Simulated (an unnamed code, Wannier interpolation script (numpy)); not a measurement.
**Strain and the Hall conductivities of SnSb**

How sensitive is the Hall response of SnSb to the lattice?

Main program and level: unnamed code; PBE, plane waves, spinors with spin–orbit coupling; Wannier interpolation.

## (1) Set-up

Symmetry: C2/m, No. 12, monoclinic system. The conventional cell has a = 3.453 Å, b = 5.389 Å, c = 6.244 Å, α = 90.00°, β = 90.37°, γ = 90.00°. Nearest to Sn lie 2 Sb at 3.12 Å and 6 Sn at 3.20 to 3.45 Å. Sb has 2 Sn at 3.12 Å and 6 Sb at 3.20 to 3.45 Å nearest. Farther neighbours are not listed.

The cell is taken from the Materials Project. The cell comes from a database of computed structures and need not be a phase that has been made.

## (2) SCF on spinors, the unnamed code

Without spin–orbit coupling the spin Hall conductivity of a non-magnetic crystal vanishes, so the run uses two-component states. It also sets the energy scale for the windows of the Wannier step. A path through the zone is solved too, as a test for the model.

The input, input.yaml:

```yaml
crystal:
  lattice:
    - [1.726518664, -2.6947401417, 0.0]
    - [1.726518664, 2.6947401417, 0.0]
    - [-0.0399287756, 0.0, 6.2440223749]
  atoms:
    - { symbol: Sn, position: [0.0, 0.0, 0.0] }
    - { symbol: Sb, position: [0.0, 0.0, 0.5] }
kpoints:
  mp_grid: { grid: [7, 7, 4] }
  band_path:
    path:
      - [0.0, 0.0, 0.0]
      - [-0.5, 0.5, 0.0]
      - [-0.5, 0.5, 0.5]
      - [0.0, 0.0, 0.5]
      - [0.0, 0.0, 0.0]
      - [-0.5, 0.0, 0.5]
    npoints: 15
scf:
  occupations: { method: fermi_dirac, width: 0.05 }
  n_extra_bands: 9
  max_iter: 120
hamiltonian:
  xc: pbe
magnetization:
  noncollinear: true
  spin_orbit: true
output:
  write_bands: true
  eigenvalues: true
checkpoint:
  write: ck
```

Started as:

```console
> dft run input.yaml --threads 4 --pin off --max-ram 9216MiB --backend cpu --events-out ev --progress --plain --runs-dir out
```

Numbers of over 12 decimals in the logs are rounded to 6 here.

The log of the run:

```text
scf.n_extra_bands = 9 over 29 filled bands (N_el = 29.0): the run solves 38 bands
Engine: dft, x86_64-unknown-linux-gnu
Pseudopotentials: kind: paw_fr
Pseudopotential: Sn, paw_fr, valence charge 14, recommended cutoff 420 eV (normal), Sn.paw#standard-fr
Pseudopotential: Sb, paw_fr, valence charge 15, recommended cutoff 420 eV (normal), Sb.paw#standard-fr
Functional definition: PBE
[...]
k-point 0: bands = [... 25 lower, 4.9658, 13.8124, 13.8124, 14.6436, 14.6436, 15.6906, 15.6906, 17.6661, ... 5 higher]
  k-point 1: bands = [... 25 lower, 6.1612, 11.7428, 11.7428, 14.5791, 14.5791, 15.8008, 15.8008, 17.3510, ... 5 higher]
  k-point 2: bands = [... 25 lower, 8.3582, 9.0399, 9.0399, 14.6965, 14.6965, 15.9529, 15.9529, 17.0410, ... 5 higher]
  k-point 59: bands = [... 25 lower, 6.2506, 7.7384, 7.7384, 11.1318, 11.1318, 11.7693, 11.7693, 12.4301, ... 5 higher]
[key lines of the parts left out:]
SCF converged after 8 iterations
Magnetization: |M| = 0.0000 μB,  M = (+0.0000, +0.0000, +0.0000) μB
Free energy (F): -12513.043389 eV
Fermi energy:    10.049758 eV
```

Elapsed: 7 s, on 4 threads of Intel Xeon Platinum 8488C (Sapphire Rapids), shared host; peak memory 0.76 GiB; 26 s of CPU time.

Read from the output:

- Fermi energy: 10.05 eV

The run, held to time reversal, converged; its Fermi energy lies at 10.05 eV on this program's zero.

## (3) The Wannier set

Hall sums need up to millions of k-points, far too many to solve directly. Wannier functions carry the Hamiltonian from a coarse mesh to any point. States in the frozen window are kept exactly on the mesh, and the wide outer window gives the s and p orbitals states to project on.

Trial orbitals: Sn 5s, Sn 5p, Sb 5s and Sb 5p (16 spinor functions). The windows are counted from the Fermi energy of the run before: outer to 13.7 eV above it, frozen to 1.5 eV.

input.yaml, the sections that differ from step 2:

```yaml
kpoints:
  mp_grid: { grid: [7, 7, 4] }
checkpoint:
  read: ck
output:
  wannier:
    kmesh: [5, 5, 3]
    projections:
      - { species: Sn, l: s, shell: 5 }
      - { species: Sn, l: p, shell: 5 }
      - { species: Sb, l: s, shell: 5 }
      - { species: Sb, l: p, shell: 5 }
    seedname: w
    disentanglement: { window: [-1.96, 23.74], frozen_window: [-1.96, 11.59] }
# crystal, scf, hamiltonian, magnetization: as in step 2
```

The log of the run:

```text
[...]
Crystal: 2 atoms, lattice volume = 58.101 Å³
Basis set: ecut = 420 eV, 1133 PW (Γ)
Bands: 38, of which v1, the nominal top of the filled ones, is band 29 counted from 1 (28 counted from 0)
Symmetry: 4 space group operations + 4 with time reversal
[...]
k-points: 60 of 196
Projection manifold: j_resolved (fully-relativistic pseudo-atomic orbitals)
[...]
k-point 0: bands = [... 25 lower, 4.9658, 13.8124, 13.8124, 14.6436, 14.6436, 15.6907, 15.6907, 17.6661, ... 5 higher]
  k-point 1: bands = [... 25 lower, 6.1612, 11.7429, 11.7429, 14.5792, 14.5792, 15.8009, 15.8009, 17.3511, ... 5 higher]
  k-point 2: bands = [... 25 lower, 8.3583, 9.0399, 9.0399, 14.6966, 14.6966, 15.9530, 15.9530, 17.0410, ... 5 higher]
  k-point 59: bands = [... 25 lower, 6.2506, 7.7384, 7.7384, 11.1319, 11.1319, 11.7694, 11.7694, 12.4301, ... 5 higher]
[key lines of the parts left out:]
SCF converged after 3 iterations
Magnetization: |M| = 0.0000 μB,  M = (+0.0000, +0.0000, +0.0000) μB
Free energy (F): -12513.043389 eV
Fermi energy:    10.049799 eV
```

The job ended after 14 s (4 threads; peak memory 0.79 GiB; 47 s of CPU time).

The run warns that some states missed the solver's threshold; the test on the path below shows whether that reached the model.

The run wrote the overlaps, projections and energies for the next step.

## (4) Sums over the zone

The spin Berry curvature peaks sharply where spin–orbit coupling splits states near the Fermi energy, so the sum is repeated on finer meshes, and a temperature smooths the occupation step.

A script picks the subspace from the projections, lowers the spread by a short descent, and takes spin and orbital operators from the orthonormalised projections. Pairs of states closer than 0.02 eV are damped in the spin and orbital sums (the key broadening serves the optics alone). Meshes are rounded to multiples of the Wannier mesh, and the results are averaged over the point group, which imposes its zeros and equalities. The tops of the windows are set anew from the energies on the Wannier mesh. 

The input, berry.in:

```
seed = w
model = projections
fermi_energy = 10.04976
temperature = 300
threads = 4
electrons = 9
meshes = 30 30 18  65 65 39  100 100 60
reduce_mesh = true
outer_window = -1.96 23.14
frozen_window = -1.96 12.55
subspace_iterations = 15
spread_steps = 150
start = atomic
broadening = 0.1
bands_file = bands.tsv
path = 0 0 0  -0.5 0.5 0  -0.5 0.5 0.5  0 0 0.5  0 0 0  -0.5 -0 0.5
check_window = 1.5
```

Started as:

```console
> python berry.py berry.in
```

The log of the run:

```text
Wannier interpolation of Berry-phase quantities

 bands 52, functions 16, k-points 75 (5 5 3), neighbours 12
 states in the outer window: 24 to 30; frozen: 6 to 14
 subspace: Omega_I = 24.7770 A^2 after 15 iterations; least singular value of the projections 3.85e-01; spread descent 14 steps; share on the trial orbitals 0.9924
 total spread 36.4664 A^2
   n      centre (A)                     spread (A^2)
   1    0.0000    0.0000    0.0000     1.6700
   2    0.0000    0.0000    0.0000     1.6700
   3    0.0000    0.0000    0.0000     2.7068
   4    0.0000    0.0000    0.0000     2.7068
   5    0.0000    0.0000    0.0000     2.6284
   6    0.0000    0.0000    0.0000     2.6284
[...]
sums are averaged over 8 operations of the point group (4 with time reversal)
 Fermi level of the model for 9 electrons at 300 K: 10.0644 eV (+15 meV from the typed one)

 bands on the path within 1.5 eV of the Fermi level: miss against the run's own, r.m.s. 120.1 meV, largest 257 meV (336 levels)
 model ready after 5 s

 anomalous Hall conductivity at the Fermi level (S/cm)
   mesh            T = 0: yz          zx          xy    |  T: yz          zx          xy       seconds   points summed
   30   30   18          0.0         0.0         0.0  |         0.0         0.0         0.0       1.9     16200
   65   65   39          0.0         0.0         0.0  |         0.0         0.0         0.0       5.3     44625
  100  100   60          0.0         0.0         0.0  |         0.0         0.0         0.0      21.0    158400
 mesh 30 30 18: spin Hall z:xy x:yz y:zx      27.6     114.9     129.4; orbital    1833.8   -1517.7    -763.1; Nernst   0.000   0.000   0.000
 mesh 65 65 39: spin Hall z:xy x:yz y:zx      44.3     113.6     137.9; orbital    1885.3   -1518.6    -710.1; Nernst   0.000   0.000   0.000
 mesh 100 100 60: spin Hall z:xy x:yz y:zx      34.3     123.0     135.7; orbital    1875.3   -1526.0    -749.4; Nernst   0.000   0.000   0.000
 largest part removed by the averaging on the shifted mesh 30 30 18 (noise of model and mesh): ahc 0, shc 10, ohc 95

 at the Fermi level, T = 300 K: states below 9.000, density of states 1.031 /eV a cell
[...]
plasma energies xx yy zz (eV):   10.505   11.055    9.071
[...]
spin Hall conductivity ((hbar/e) S/cm); rows current, columns field
   x         0.0       -2.6        0.0
             0.4        0.0      123.0
             0.0     -128.7        0.0
   y        -1.7        0.0      -84.4
             0.0        0.3        0.0
           135.7        0.0       -0.2
   z         0.0       34.3        0.0
           -23.4        0.0       -9.0
             0.0        7.3        0.0
 orbital (atom-centred) Hall conductivity ((hbar/e) S/cm); rows current, columns field
   x         0.0      -32.8        0.0
            20.9        0.0    -1526.0
             0.0      965.4        0.0
   y       -38.3        0.0      948.8
             0.0      -18.1        0.0
          -749.4        0.0       23.9
   z         0.0     1875.3        0.0
         -2089.4        0.0      -10.0
             0.0       64.9        0.0
[...]
done after 33 s
```

It took 34 s on 4 threads; peak memory 0.24 GiB.

The model misses the run's bands near the Fermi energy by more than 50 meV r.m.s. or 400 meV, so its sums are not taken as properties.

This step gave:

```yaml
least_singular_value_of_the_projections: 0.3847
miss_along_the_path_near_the_fermi_energy_r_m_s: 0.1201 eV
miss_along_the_path_near_the_fermi_energy_largest: 0.2571 eV
```

## (5) SCF on spinors, the unnamed code

The cell is changed (volume strain +0.060, counted from the unstrained cell), and the chain is run anew.

The cell differs from the one that the last finished run ended in (a 3.200 → 3.263 Å, b 3.200 → 3.263 Å, c 6.244 → 6.367 Å).

input.yaml, the sections that differ from step 3:

```yaml
crystal:
  lattice:
    - [1.76038057, -2.7475916, 0.0]
    - [1.76038057, 2.7475916, 0.0]
    - [-0.04071189, 0.0, 6.36648528]
  atoms:
    - { symbol: Sn, position: [0.0, 0.0, 0.0] }
    - { symbol: Sb, position: [0.0, 0.0, 0.5] }
kpoints:
  mp_grid: { grid: [7, 7, 4] }
  band_path:
    path:
      - [0.0, 0.0, 0.0]
      - [-0.5, 0.5, 0.0]
      - [-0.5, 0.5, 0.5]
      - [0.0, 0.0, 0.5]
      - [0.0, 0.0, 0.0]
      - [-0.5, 0.0, 0.5]
    npoints: 15
output:
  write_bands: true
  eigenvalues: true
checkpoint:
  write: ck
# scf, hamiltonian, magnetization: as in step 3
```

Started as:

```console
> dft run input.yaml --threads 4 --pin off --max-ram 9216MiB --backend cpu --events-out ev --progress --plain --runs-dir out
```

The log of the run:

```text
[...]
Crystal: 2 atoms, lattice volume = 61.587 Å³
Basis set: ecut = 420 eV, 1211 PW (Γ)
Bands: 38, of which v1, the nominal top of the filled ones, is band 29 counted from 1 (28 counted from 0)
Symmetry: 4 space group operations + 4 with time reversal
[...]
k-points: 60 of 196
Projection manifold: j_resolved (fully-relativistic pseudo-atomic orbitals)
[...]
k-point 0: bands = [... 25 lower, 4.4781, 12.7709, 12.7709, 13.5209, 13.5209, 14.4961, 14.4961, 16.3420, ... 5 higher]
  k-point 1: bands = [... 25 lower, 5.5732, 10.8641, 10.8641, 13.4073, 13.4073, 14.5866, 14.5866, 16.0747, ... 5 higher]
  k-point 2: bands = [... 25 lower, 7.6167, 8.3206, 8.3206, 13.5008, 13.5008, 14.7128, 14.7128, 15.8122, ... 5 higher]
  k-point 59: bands = [... 25 lower, 5.6081, 7.0521, 7.0521, 10.2029, 10.2029, 10.7851, 10.7851, 11.4795, ... 5 higher]
[key lines of the parts left out:]
SCF converged after 8 iterations
Magnetization: |M| = 0.0000 μB,  M = (+0.0000, +0.0000, +0.0000) μB
Free energy (F): -12513.019135 eV
Fermi energy:    9.215326 eV
```

It took 7.5 s on 4 threads; peak memory 0.77 GiB.

This step gave:

```yaml
fermi_energy: 9.215 eV
```

The run, held to time reversal, converged; its Fermi energy lies at 9.22 eV on this program's zero.

## (6) The Wannier set

The Wannier step is made anew for this run.

Trial orbitals: Sn 5s, Sn 5p, Sb 5s and Sb 5p (16 spinor functions). The windows are counted from the Fermi energy of the run before: outer to 13.2 eV above it, frozen to 1.5 eV.

input.yaml, the sections that differ from step 5:

```yaml
kpoints:
  mp_grid: { grid: [7, 7, 4] }
checkpoint:
  read: ck
output:
  wannier:
    kmesh: [5, 5, 3]
    projections:
      - { species: Sn, l: s, shell: 5 }
      - { species: Sn, l: p, shell: 5 }
      - { species: Sb, l: s, shell: 5 }
      - { species: Sb, l: p, shell: 5 }
    seedname: w
    disentanglement: { window: [-2.4, 22.46], frozen_window: [-2.4, 10.72] }
# crystal, scf, hamiltonian, magnetization: as in step 5
```

The log of the run:

```text
[...]
Crystal: 2 atoms, lattice volume = 61.587 Å³
Basis set: ecut = 420 eV, 1211 PW (Γ)
Bands: 38, of which v1, the nominal top of the filled ones, is band 29 counted from 1 (28 counted from 0)
Symmetry: 4 space group operations + 4 with time reversal
[...]
k-points: 60 of 196
Projection manifold: j_resolved (fully-relativistic pseudo-atomic orbitals)
[...]
k-point 0: bands = [... 25 lower, 4.4781, 12.7709, 12.7709, 13.5209, 13.5209, 14.4961, 14.4961, 16.3421, ... 5 higher]
  k-point 1: bands = [... 25 lower, 5.5732, 10.8641, 10.8641, 13.4073, 13.4073, 14.5866, 14.5866, 16.0747, ... 5 higher]
  k-point 2: bands = [... 25 lower, 7.6167, 8.3207, 8.3207, 13.5008, 13.5008, 14.7128, 14.7128, 15.8123, ... 5 higher]
  k-point 59: bands = [... 25 lower, 5.6081, 7.0521, 7.0521, 10.2028, 10.2028, 10.7851, 10.7851, 11.4795, ... 5 higher]
[key lines of the parts left out:]
SCF converged after 3 iterations
Magnetization: |M| = 0.0000 μB,  M = (+0.0000, +0.0000, +0.0000) μB
Free energy (F): -12513.019135 eV
Fermi energy:    9.215339 eV
```

The job ended after 15 s (4 threads; peak memory 0.8 GiB; 51 s of CPU time).

The run warns that some states missed the solver's threshold; the test on the path below shows whether that reached the model.

The run wrote the overlaps, projections and energies for the next step.

## (7) Interpolation on dense meshes

The script again builds its own model from the overlaps and sums it.

The input, berry.in:

```
seed = w
model = projections
fermi_energy = 9.21533
temperature = 300
threads = 4
electrons = 9
meshes = 30 30 18  65 65 39  95 95 57
reduce_mesh = true
outer_window = -2.4 21.90
frozen_window = -2.4 11.59
subspace_iterations = 15
spread_steps = 150
start = atomic
broadening = 0.1
bands_file = bands.tsv
path = 0 0 0  -0.5 0.5 0  -0.5 0.5 0.5  0 0 0.5  0 0 0  -0.5 -0 0.5
check_window = 1.5
```

Started as:

```console
> python berry.py berry.in
```

The log of the run:

```text
Wannier interpolation of Berry-phase quantities

 bands 52, functions 16, k-points 75 (5 5 3), neighbours 12
 states in the outer window: 24 to 30; frozen: 6 to 14
 subspace: Omega_I = 24.9692 A^2 after 15 iterations; least singular value of the projections 4.12e-01; spread descent 14 steps; share on the trial orbitals 0.9929
 total spread 36.7650 A^2
   n      centre (A)                     spread (A^2)
   1    0.0000    0.0000    0.0000     1.6741
   2    0.0000    0.0000    0.0000     1.6741
   3    0.0000    0.0000    0.0000     2.7345
   4    0.0000    0.0000    0.0000     2.7345
   5    0.0000    0.0000    0.0000     2.6528
   6    0.0000    0.0000    0.0000     2.6528
[...]
sums are averaged over 8 operations of the point group (4 with time reversal)
 Fermi level of the model for 9 electrons at 300 K: 9.2221 eV (+7 meV from the typed one)

 bands on the path within 1.5 eV of the Fermi level: miss against the run's own, r.m.s. 106.3 meV, largest 238 meV (366 levels)
 model ready after 5 s

 anomalous Hall conductivity at the Fermi level (S/cm)
   mesh            T = 0: yz          zx          xy    |  T: yz          zx          xy       seconds   points summed
   30   30   18          0.0         0.0         0.0  |         0.0         0.0         0.0       2.6     16200
   65   65   39          0.0         0.0         0.0  |         0.0         0.0         0.0       5.9     44625
   95   95   57          0.0         0.0         0.0  |         0.0         0.0         0.0      22.0    135750
 mesh 30 30 18: spin Hall z:xy x:yz y:zx      68.8     128.1     120.5; orbital    1881.1   -1344.3    -711.4; Nernst   0.000   0.000   0.000
 mesh 65 65 39: spin Hall z:xy x:yz y:zx      84.3     139.2     114.5; orbital    1910.7   -1358.4    -688.9; Nernst   0.000   0.000   0.000
 mesh 95 95 57: spin Hall z:xy x:yz y:zx      72.4     135.0     109.9; orbital    1905.6   -1369.6    -729.7; Nernst   0.000   0.000   0.000
 largest part removed by the averaging on the shifted mesh 30 30 18 (noise of model and mesh): ahc 0, shc 13, ohc 67

 at the Fermi level, T = 300 K: states below 9.001, density of states 1.099 /eV a cell
[...]
plasma energies xx yy zz (eV):   10.025   10.615    8.573
[...]
spin Hall conductivity ((hbar/e) S/cm); rows current, columns field
   x         0.0       -1.5        0.0
            -0.3        0.0      135.0
             0.0     -147.4        0.0
   y        -0.9        0.0      -65.9
             0.0       -0.2        0.0
           109.9        0.0       -0.2
   z         0.0       72.4        0.0
           -65.7        0.0       -7.7
             0.0        7.2        0.0
 orbital (atom-centred) Hall conductivity ((hbar/e) S/cm); rows current, columns field
   x         0.0      -30.5        0.0
            18.5        0.0    -1369.6
             0.0      893.9        0.0
   y       -34.1        0.0      812.0
             0.0      -19.6        0.0
          -729.7        0.0       25.4
   z         0.0     1905.6        0.0
         -2034.4        0.0       -9.1
             0.0       62.5        0.0
[...]
done after 35 s
```

It took 36 s on 4 threads; peak memory 0.24 GiB.

The model misses the run's bands near the Fermi energy by more than 50 meV r.m.s. or 400 meV, so its sums are not taken as properties.

Numbers from this step:

- least singular value of the projections: 0.4118
- miss along the path near the Fermi energy, r.m.s.: 0.1063 eV
- miss along the path near the Fermi energy, largest: 0.2385 eV

## (8) Self-consistent run, the unnamed code

The cell is changed (volume strain -0.030, counted from the unstrained cell), and the chain is run anew.

The cell differs from the one that the last finished run ended in (a 3.263 → 3.168 Å, b 3.263 → 3.168 Å, c 6.367 → 6.181 Å).

input.yaml, the sections that differ from step 6:

```yaml
crystal:
  lattice:
    - [1.70907789, -2.66751868, 0.0]
    - [1.70907789, 2.66751868, 0.0]
    - [-0.03952543, 0.0, 6.18094713]
  atoms:
    - { symbol: Sn, position: [0.0, 0.0, 0.0] }
    - { symbol: Sb, position: [0.0, 0.0, 0.5] }
kpoints:
  mp_grid: { grid: [7, 7, 4] }
  band_path:
    path:
      - [0.0, 0.0, 0.0]
      - [-0.5, 0.5, 0.0]
      - [-0.5, 0.5, 0.5]
      - [0.0, 0.0, 0.5]
      - [0.0, 0.0, 0.0]
      - [-0.5, 0.0, 0.5]
    npoints: 15
output:
  write_bands: true
  eigenvalues: true
checkpoint:
  write: ck
# scf, hamiltonian, magnetization: as in step 6
```

Started as:

```console
> dft run input.yaml --threads 4 --pin off --max-ram 9216MiB --backend cpu --events-out ev --progress --plain --runs-dir out
```

The log of the run:

```text
[...]
Crystal: 2 atoms, lattice volume = 56.358 Å³
Basis set: ecut = 420 eV, 1113 PW (Γ)
Bands: 38, of which v1, the nominal top of the filled ones, is band 29 counted from 1 (28 counted from 0)
Symmetry: 4 space group operations + 4 with time reversal
[...]
k-points: 60 of 196
Projection manifold: j_resolved (fully-relativistic pseudo-atomic orbitals)
[...]
k-point 0: bands = [... 25 lower, 5.2312, 14.3731, 14.3731, 15.2567, 15.2567, 16.3366, 16.3366, 18.2621, ... 5 higher]
  k-point 1: bands = [... 25 lower, 6.4829, 12.2204, 12.2204, 15.2161, 15.2161, 16.4580, 16.4580, 18.0486, ... 5 higher]
  k-point 2: bands = [... 25 lower, 8.7626, 9.4328, 9.4328, 15.3474, 15.3474, 16.6251, 16.6251, 17.7108, ... 5 higher]
  k-point 59: bands = [... 25 lower, 6.6035, 8.1174, 8.1174, 11.6351, 11.6351, 12.3064, 12.3064, 12.9486, ... 5 higher]
[key lines of the parts left out:]
SCF converged after 8 iterations
Magnetization: |M| = 0.0000 μB,  M = (+0.0000, +0.0000, +0.0000) μB
Free energy (F): -12513.033821 eV
Fermi energy:    10.507553 eV
```

Wall time 8.4 s (4 threads); peak memory 0.74 GiB; 31 s of CPU time.

Read from the output:

* Fermi energy: 10.51 eV

The run, held to time reversal, converged; its Fermi energy lies at 10.51 eV on this program's zero.

(Continued in part 2 of 2.)

[Logs and program files are shortened in this print: banners, set-up blocks, solver, clock and traceback lines can be left out without a mark of their own.]

[Logs are printed without paths, hosts, clocks, repeated set-up lines and the standing remarks that a program may print on its own settings, such as how far it seeks lower states.]

[Hosts, paths, dates, database ids (printed as entryN), source tags and the programs' standing remarks are cut or masked in the printed files.]

[Where a cell is said to come from a database of computed structures, the database is the Materials Project.]

[Lattice constants of own cells that a recipe calls measured were typed without a cited source.]
